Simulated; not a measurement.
In doubt: masses and optical values from hybrid runs of this build are listed as unsure, which bears on the screening that GW takes from such a start.

Rows from a G0W0 calculation on InP (F-43m) (G0W0 on Hartree-Fock, plane waves, PAW; PAW set soft_1; 4×4×4 mesh, 114 empty bands, screening to 100 eV, PAW set soft_1 files), in eV. Spin-orbit coupling is left out.

```
row  k  band   start       Σx  Σc at the solution      Vxc
  A  Γ    v1   4.966  -16.930               1.137  -16.850
  B  Γ    c1  12.288   -8.262              -3.106   -8.337
  C  Γ    c2  15.691   -6.426              -3.099   -6.474
```

Q: Give the quasiparticle energies and the shift of each level.

The quasiparticle equation reads E = start + Σx + Σc(E) − Vxc.

```
row  E (eV)  shift (eV)
  A   6.023      +1.057
  B   9.258      −3.030
  C  12.640      −3.051
```

Limits: not at the basis limit; no spin-orbit coupling; coarse k mesh.

Cost of the run (G0W0, Hartree-Fock, InP, 2 atoms, k-mesh 4×4×4, cutoff 420 eV, 114 empty bands, screening cutoff 100 eV, contour deformation): 18 s of wall time on 1 × NVIDIA H100 80GB HBM3 (shared by up to 6 runs) with 3 threads of AMD EPYC 7R13 (Zen 3), shared host.

[Paths, hosts, dates, memory and timing lines, banners, echoed tables and standing remarks are left out of the program output.]

[Logs are printed without paths, hosts, clocks, repeated set-up lines and the standing remarks that a program may print on its own settings, such as how far it seeks lower states.]

[Runs of the session that timed out or met a known fault of the program may be left out.]

[Cells called generated may have been cut or substituted from an entry of the Crystallography Open Database or the Materials Project.]

[Hosts, paths, dates, database ids (printed as entryN), source tags and the programs' standing remarks are cut or masked in the printed files.]
